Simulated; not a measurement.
# Bands by layer and vacuum level of bilayer T-PtSe2, part 3 of 4

Aim: the bands that angle-resolved photoemission would see on bilayer T-PtSe2, and the vacuum level.

From the literature, measured:
- Band energy, valence band maximum of the bilayer, energy below the Fermi level: 0.8 eV (scanning tunnelling spectroscopy; MBE-grown two layers on HOPG; 77 K; Relative to the Fermi level, which depends on substrate and doping; not an intrinsic band energy). “Precise Layer-Dependent Electronic Structure of MBE-Grown PtSe2”, 2021, arxiv:2105.03334.

DFT, PBE, plane-wave PAW, default files, scalar-relativistic (the session's first sound run).

So far, gap on the k-mesh (eV): step 3 (relaxation) 0.673.

## (4) Layer-resolved bands, DOS and potential (continued)

Shapes are the site's partial DOS without matrix elements, which overweights lines from ligand s bands. Intensity against emission energy less the core level's binding energy, zero at the valence-band maximum; read off at these points; values in % of the unpolarised maximum:

```csv
emission energy less the core level's binding energy (eV),Se K-beta valence,"Se K-beta valence, E along x","Se K-beta valence, E along y","Se K-beta valence, E along z",Se L3-N1,Pt L-beta5
-17.0,2.45,2.35,2.35,2.64,6.21,6.76
-16.0,3.20,3.00,3.00,3.58,13.5,8.25
-15.0,4.41,4.02,4.02,5.17,36.4,10.2
-14.0,5.65,5.10,5.10,6.75,81.5,12.3
-13.0,6.11,5.66,5.66,6.99,79.8,14.5
-12.0,6.60,6.48,6.48,6.83,23.7,16.8
-11.0,8.20,8.35,8.35,7.90,9.47,20.2
-10.0,11.4,11.9,11.9,10.6,5.12,25.8
-9.0,17.9,18.8,18.8,15.9,3.39,34.4
-8.0,31.9,34.1,34.1,27.5,2.85,47.4
-7.0,59.5,64.0,64.0,50.7,3.95,64.7
-6.0,86.3,92.2,92.2,74.4,6.10,82.9
-5.5,91.4,96.1,96.1,82.0,7.17,90.4
-5.0,91.6,93.9,93.9,87.0,7.36,96.0
-4.0,87.5,87.5,87.5,87.4,5.89,99.9
-3.0,92.2,88.8,88.8,99.1,5.35,93.1
-2.0,99.9,90.8,90.8,118,3.51,77.7
-1.0,81.0,73.3,73.3,96.5,1.98,59.4
0.0,44.9,40.3,40.3,53.9,1.09,43.1
1.0,23.4,21.2,21.2,27.7,0.614,31.0
```

Sums over each group's atoms; left-over states aren't shared out by site. Site centres, by row:

```csv
group,element,shell,occupied states,centre of occupied part (eV),centre up to the window's top (eV)
layer 1,Se,4s,1.891,-12.61,-12.19
layer 1,Se,4p,4.269,-3.587,-2.369
layer 2,Pt,6s,0.7797,-8.161,-5.074
layer 2,Pt,5d,8.715,-4.392,-3.727
layer 3,Se,4s,1.883,-12.79,-12.31
layer 3,Se,4p,4.216,-4.087,-2.708
middle,Se,4s,1.883,-12.79,-12.31
middle,Se,4p,4.216,-4.087,-2.708
other layers,Pt,6s,0.7797,-8.161,-5.074
other layers,Pt,5d,8.715,-4.392,-3.727
other layers,Se,4s,1.891,-12.61,-12.19
other layers,Se,4p,4.269,-3.587,-2.369
```

Window up to 4.4 eV. Shell moments, by row:

```csv
element,shell,occupied states an atom,centre of occupied part (eV),rms width of occupied part (eV),centre up to the window's top (eV),rms width up to the window's top (eV)
Se,4s,1.887,-12.7,2.931,-12.25,3.816
Se,4p,4.242,-3.836,2.279,-2.538,3.047
Pt,6s,0.7797,-8.161,4.558,-5.074,6.618
Pt,6p*,0.2333,-3.626,2.5,1.287,3.796
Pt,5d,8.715,-4.392,2.108,-3.727,2.691
```

Shapes are the site's partial DOS without matrix elements, which overweights lines from ligand s bands. Emission peaks, by row:

```csv
line,energy (eV),height (%)
Se K-beta valence,-5.235,91.91
Se K-beta valence,-2.035,100
"Se K-beta valence, E along x",-5.485,96.09
"Se K-beta valence, E along x",-2.235,91.24
"Se K-beta valence, E along y",-5.485,96.09
"Se K-beta valence, E along y",-2.235,91.24
"Se K-beta valence, E along z",-4.585,88.46
"Se K-beta valence, E along z",-1.935,118.4
Se L3-N1,-13.49,100
Pt L-beta5,-4.135,100
```

The spectra weight each projected shell by its atomic cross section (Dirac–Hartree–Slater) and angular factor, for linear light with the analyser at 0° from the polarisation. Broadening, on top of any smearing of the DOS itself: a Gaussian of 0.3 eV and a Lorentzian of 0.2 eV plus 0.03 times the binding energy (full widths), Fermi edge at 300 K. Each atom is damped by exp[−depth/(λ cos θ)], θ = 45° from the normal, λ from the universal curve. Curves are cut 10 eV under the photon energy, above any shell that the free atom's threshold puts out of reach, or at the lower edge of the window: 11.2 eV at 21.2 eV, 17.2 eV at 60 eV, 17.2 eV at 1486.7 eV, 17.2 eV at 5950 eV and 17.2 eV at 9251.7 eV. A star in tables and legends marks shells that hold the states left over by the projection (0.9 % of the filled ones), a stand-in for orbitals that the files don't project on. Dipole terms alone, which is rough above 3 keV; no background, satellites or final-state effects.

How the area divides among the shells (%):

```csv
shell,21.2 eV,60 eV,1486.7 eV,5950 eV,9251.7 eV
Se 4s,0.0,5.4,16.8,26.4,34.0
Se 4p,61.8,2.1,21.0,12.2,10.3
Pt 6s,0.1,0.1,0.8,2.0,3.0
Pt 5d,38.0,92.4,61.3,59.3,52.5
```

Cross sections used, in Mb an electron:

```csv
shell,21.2 eV,60 eV,1486.7 eV,5950 eV,9251.7 eV
Se 4s,-,0.091,0.0011,6.6e-5,2.4e-5
Se 4p,2.0,0.044,6.9e-4,1.9e-5,4.9e-6
Pt 6s,0.067,0.011,2.6e-4,2.4e-5,1.1e-5
Pt 5d,3.6,1.1,0.0022,8.3e-5,2.2e-5
```

Regions along c: top from 13.1 to 19.1 Å, middle from 9.3 to 13.1 Å.

States with weight above 0.08 nearest the zero at K of the zone, within the window kept, -7.3 to 4.7 eV (levels that the program groups as degenerate share a row):

```csv
E (eV),"weight, total","weight, top","weight, middle"
-4.45,2.00,0.84,0.36
-4.35,2.00,0.80,0.45
-3.76,1.00,0.32,0.36
-3.50,1.00,0.42,0.19
-3.48,1.00,0.42,0.19
-2.77,1.00,0.26,0.50
-2.22,2.00,0.80,0.46
-1.75,2.00,0.84,0.37
0.41,2.00,0.78,0.50
1.62,2.00,0.67,0.71
```

States with weight above 0.08 nearest the zero at Γ of the zone, within the window kept, -7.3 to 4.7 eV (levels that the program groups as degenerate share a row):

```csv
E (eV),"weight, total","weight, top","weight, middle"
-3.80,2.00,0.87,0.35
-2.56,1.00,0.27,0.48
-2.14,1.00,0.38,0.26
-1.99,1.00,0.41,0.19
-1.27,2.00,0.49,1.03
-0.91,2.00,0.59,0.83
-0.25,1.00,0.27,0.49
1.64,2.00,0.71,0.60
2.21,2.00,0.66,0.71
3.75,1.00,0.36,0.20
```

States with weight above 0.08 nearest the zero at M of the zone, within the window kept, -7.3 to 4.7 eV (levels that the program groups as degenerate share a row):

```csv
E (eV),"weight, total","weight, top","weight, middle"
-3.13,1.00,0.32,0.38
-3.09,1.00,0.42,0.19
-2.91,1.00,0.44,0.15
-2.78,1.00,0.45,0.12
-2.60,1.00,0.32,0.38
-1.70,1.00,0.27,0.48
1.07,1.00,0.36,0.30
1.25,1.00,0.34,0.34
1.69,1.00,0.39,0.24
2.14,1.00,0.33,0.37
```

The largest force component on a free atom is 0.131 eV/Å. The relaxation held a dispersion term that this run leaves out, so the two needn't agree; the term doesn't enter the levels.

## (5) With spin–orbit coupling

This step: DFT, PBE, plane-wave PAW, default files, with spin-orbit coupling.

Spin–orbit coupling splits and shifts levels of heavy atoms, so the bands are solved again with spinors.

input.yaml

```yaml
crystal:
  lattice:
    - [3.7240000002, 0.0, 0.0]
    - [-1.8620000001, 3.2250786038, 0.0]
    - [0.0, 0.0, 22.593]
  atoms:
    - { symbol: Se, position: [0.3333333333, 0.6666666667, 0.6671316076] }
    - { symbol: Pt, position: [0.0, 0.0, 0.6083410624] }
    - { symbol: Se, position: [0.6666666667, 0.3333333333, 0.551081105] }
    - { symbol: Se, position: [0.3333333333, 0.6666666667, 0.448918895] }
    - { symbol: Pt, position: [0.0, 0.0, 0.3916589376] }
    - { symbol: Se, position: [0.6666666667, 0.3333333333, 0.3328683924] }
kpoints:
  mp_grid: { grid: [12, 12, 1] }
  band_path:
    path:
      - [0.3333333333333, 0.3333333333333, 0.0]
      - [0.0, 0.0, 0.0]
      - [0.5, 0.0, 0.0]
      - [0.3333333333333, 0.3333333333333, 0.0]
    npoints: 20
scf:
  occupations: { method: fermi_dirac, width: 0.02 }
  n_extra_bands: 18
hamiltonian:
  xc: pbe
  pseudopotentials: { kind: paw_fr }
output:
  forces: true
  write_potential: true
  volumetric_format: []
  fatbands: true
magnetization:
  noncollinear: true
  spin_orbit: true
```

On the command line:

```sh
$ dft run input.yaml --threads 4 --pin off --max-ram 12288MiB --backend cpu --events-out ev --progress --plain --runs-dir out
```

Numbers of over 12 decimals in the logs are rounded to 6 here.

Log:

```text
[...]
non-collinear run that drives no moment, with spin-orbit: no starting moment large enough to seed its density (crystal.atoms[].spin), no starting occupations that ask for one, no magnetisation constraint and no magnetic field, so the semilocal B_xc is pinned to zero
Crystal: 6 atoms, lattice volume = 271.346 Å³
Basis set: ecut = 420 eV, 5355 PW (Γ), exchange–correlation on 50×50×320 points (8 copies of the dense FFT grid, shifted against one another)
Bands: 118, of which v1, the nominal top of the filled ones, is band 100 counted from 1 (99 counted from 0)
Symmetry: 12 space group operations + 12 with time reversal
[...]
k-points: 19 of 144
Projection manifold: j_resolved (fully-relativistic pseudo-atomic orbitals)
[...]
SCF iter   1: F=—  HF=-46996.018585 eV  |F-HF|=—  |Δ(HF+E_count)|=         —  Δρ=5.51e-2  dr2=8.82e0  dr2_m=0.00e0 (ungated)  ethr=3.10e-3  |M|=0.00e0 ∫|m|=0.00e0 μB  |m|>n=0.0e0 m-floor=0.0e0 τ_xc=0.0e0  β_m=0.30  ⟨swp⟩=9.5  Hψ=5409  notcnv=0  defer=58
[...]
spin=Noncollinear: Resta preconditioning applied to the charge; magnetization (m_x, m_y, m_z) channels mix plain (no charge-response kernel on spin).
SCF iter   2: F=—  HF=-46994.531898 eV  |F-HF|=—  |Δ(HF+E_count)|=    1.49e0  Δρ=2.27e-2  dr2=5.48e-1  dr2_m=0.00e0 (ungated)  ethr=3.10e-3  |M|=0.00e0 ∫|m|=0.00e0 μB  |m|>n=0.0e0 m-floor=0.0e0 τ_xc=0.0e0  β_m=0.33  ⟨swp⟩=2.4  Hψ=1718  notcnv=0  defer=190
[...]
SCF iter   9: F=-46994.462701 eV  HF=-46994.462701 eV  |F-HF|=4.61e-8  |Δ(HF+E_count)|=   1.88e-6  Δρ=4.53e-6  dr2=7.71e-8  dr2_m=0.00e0 (ungated)  ethr=1.00e-10  |M|=0.00e0 ∫|m|=0.00e0 μB  |m|>n=0.0e0 m-floor=0.0e0 τ_xc=0.0e0  ⟨swp⟩=17.3  Hψ=10062  notcnv=0
SCF 1 converged in 9 iterations: F = -46994.462701 eV  dr2 = 7.71e-8
[...]
SCF converged after 9 iterations
Magnetization: |M| = 0.0000 μB,  M = (+0.0000, +0.0000, +0.0000) μB
Absolute magnetization: 0.0000 μB (∫|m|)
  site 0: m = (+0.0000, +0.0000, +0.0000) μB, |m| = 0.0000 μB  (R = 1.04 Å)
  site 1: m = (+0.0000, +0.0000, +0.0000) μB, |m| = 0.0000 μB  (R = 1.04 Å)
  site 2: m = (+0.0000, +0.0000, +0.0000) μB, |m| = 0.0000 μB  (R = 1.04 Å)
  site 3: m = (+0.0000, +0.0000, +0.0000) μB, |m| = 0.0000 μB  (R = 1.04 Å)
  site 4: m = (+0.0000, +0.0000, +0.0000) μB, |m| = 0.0000 μB  (R = 1.04 Å)
  site 5: m = (+0.0000, +0.0000, +0.0000) μB, |m| = 0.0000 μB  (R = 1.04 Å)
Free energy (F): -46994.462701 eV
[...]
Internal energy: -46994.462642 eV  (E = F + TS)
E sigma→0 (E₀):  -46994.462671 eV
Entropy (-TS):   -0.000059 eV (-0.010 meV/atom)
Fermi energy:    3.417673 eV
[...]
--- Forces (eV/Å), atoms counted from 1 ---
  atom   1  Se    -0.00000000     0.00000000     0.12222113
  atom   2  Pt    -0.00000000    -0.00000000     0.14804500
  atom   3  Se     0.00000000     0.00000000     0.09193014
  atom   4  Se    -0.00000000     0.00000000    -0.09193014
  atom   5  Pt     0.00000000     0.00000000    -0.14804500
  atom   6  Se     0.00000000    -0.00000000    -0.12222113
  max |Σ_I F_I| component: 4.16e-17 eV/Å
--- Band table (eV; the first three rows and the last of 19) ---
  k-point 0: bands = [... 96 lower, 2.5704, 2.5704, 3.0647, 3.0647, 4.8839, 4.8839, 4.9415, 4.9415, ... 14 higher]
  k-point 1: bands = [... 96 lower, 2.4904, 2.4904, 3.2978, 3.2978, 4.5095, 4.5095, 4.7824, 4.7824, ... 14 higher]
  k-point 2: bands = [... 96 lower, 2.3381, 2.3381, 2.9420, 2.9420, 4.1022, 4.1022, 4.4546, 4.4546, ... 14 higher]
  k-point 18: bands = [... 96 lower, 1.4412, 1.4412, 1.6199, 1.6199, 3.6704, 3.6704, 3.7423, 3.7423, ... 14 higher]
```

Run time: 3 min. Hardware: 4 threads of AMD EPYC 7R43, shared host; peak memory 2.9 GiB; 12 min of CPU time.

Numbers from this step:

- free energy: -46994.4627 eV
- Fermi energy: 3.418 eV
- gap on the k-mesh: 0.2398 eV
- gap on the path: 0.228 eV
- least direct gap on the path: 0.7597 eV
- valence top on path: 0.0119 eV
- ionisation potential, upper face: 4.756 eV
- upper vacuum level less the lowest empty level (Kohn–Sham affinity): 4.516 eV
- ionisation potential, lower face: 4.756 eV

Electronic bands along the path, in eV, zero at the valence-band maximum; v1 is the highest filled band, c1 the lowest empty one:

```csv
point,v4,v3,v2,v1,c1,c2,c3,c4
K,-1.86,-1.86,-1.68,-1.68,0.37,0.37,0.45,0.45
halfway,-1.24,-1.24,-0.72,-0.72,0.56,0.56,0.85,0.85
Γ,-0.73,-0.73,-0.23,-0.23,1.59,1.59,1.64,1.64
halfway,-1.19,-1.19,-0.70,-0.70,0.24,0.24,1.15,1.15
M,-2.60,-2.60,-1.69,-1.69,1.07,1.07,1.23,1.23
halfway,-1.91,-1.91,-1.54,-1.54,0.74,0.74,0.92,0.92
K,-1.86,-1.86,-1.68,-1.68,0.37,0.37,0.45,0.45
```

Side by side:

```csv
quantity,this run,base run,difference
"ionisation potential, upper face (eV)",4.7556,4.7788,-0.0232
upper vacuum level less the lowest empty level (Kohn–Sham affinity) (eV),4.5157,4.5491,-0.0334
gap on the k-mesh (eV),0.23984,0.22962,0.0102
```

One result that differs is the upper vacuum level less the lowest empty level (Kohn–Sham affinity), 4.52 eV against 4.55 eV.

[end of part 3 of 4]

[Logs are printed without paths, hosts, clocks, repeated set-up lines and the standing remarks that a program may print on its own settings, such as how far it seeks lower states.]

[Hosts, paths, dates, database ids (printed as entryN), source tags and the programs' standing remarks are cut or masked in the printed files.]

[Maps of the electrostatic potential energy from the program leave out the sawtooth potential of an applied field or a dipole correction, so their vacuum need not be flat; work functions include it.]
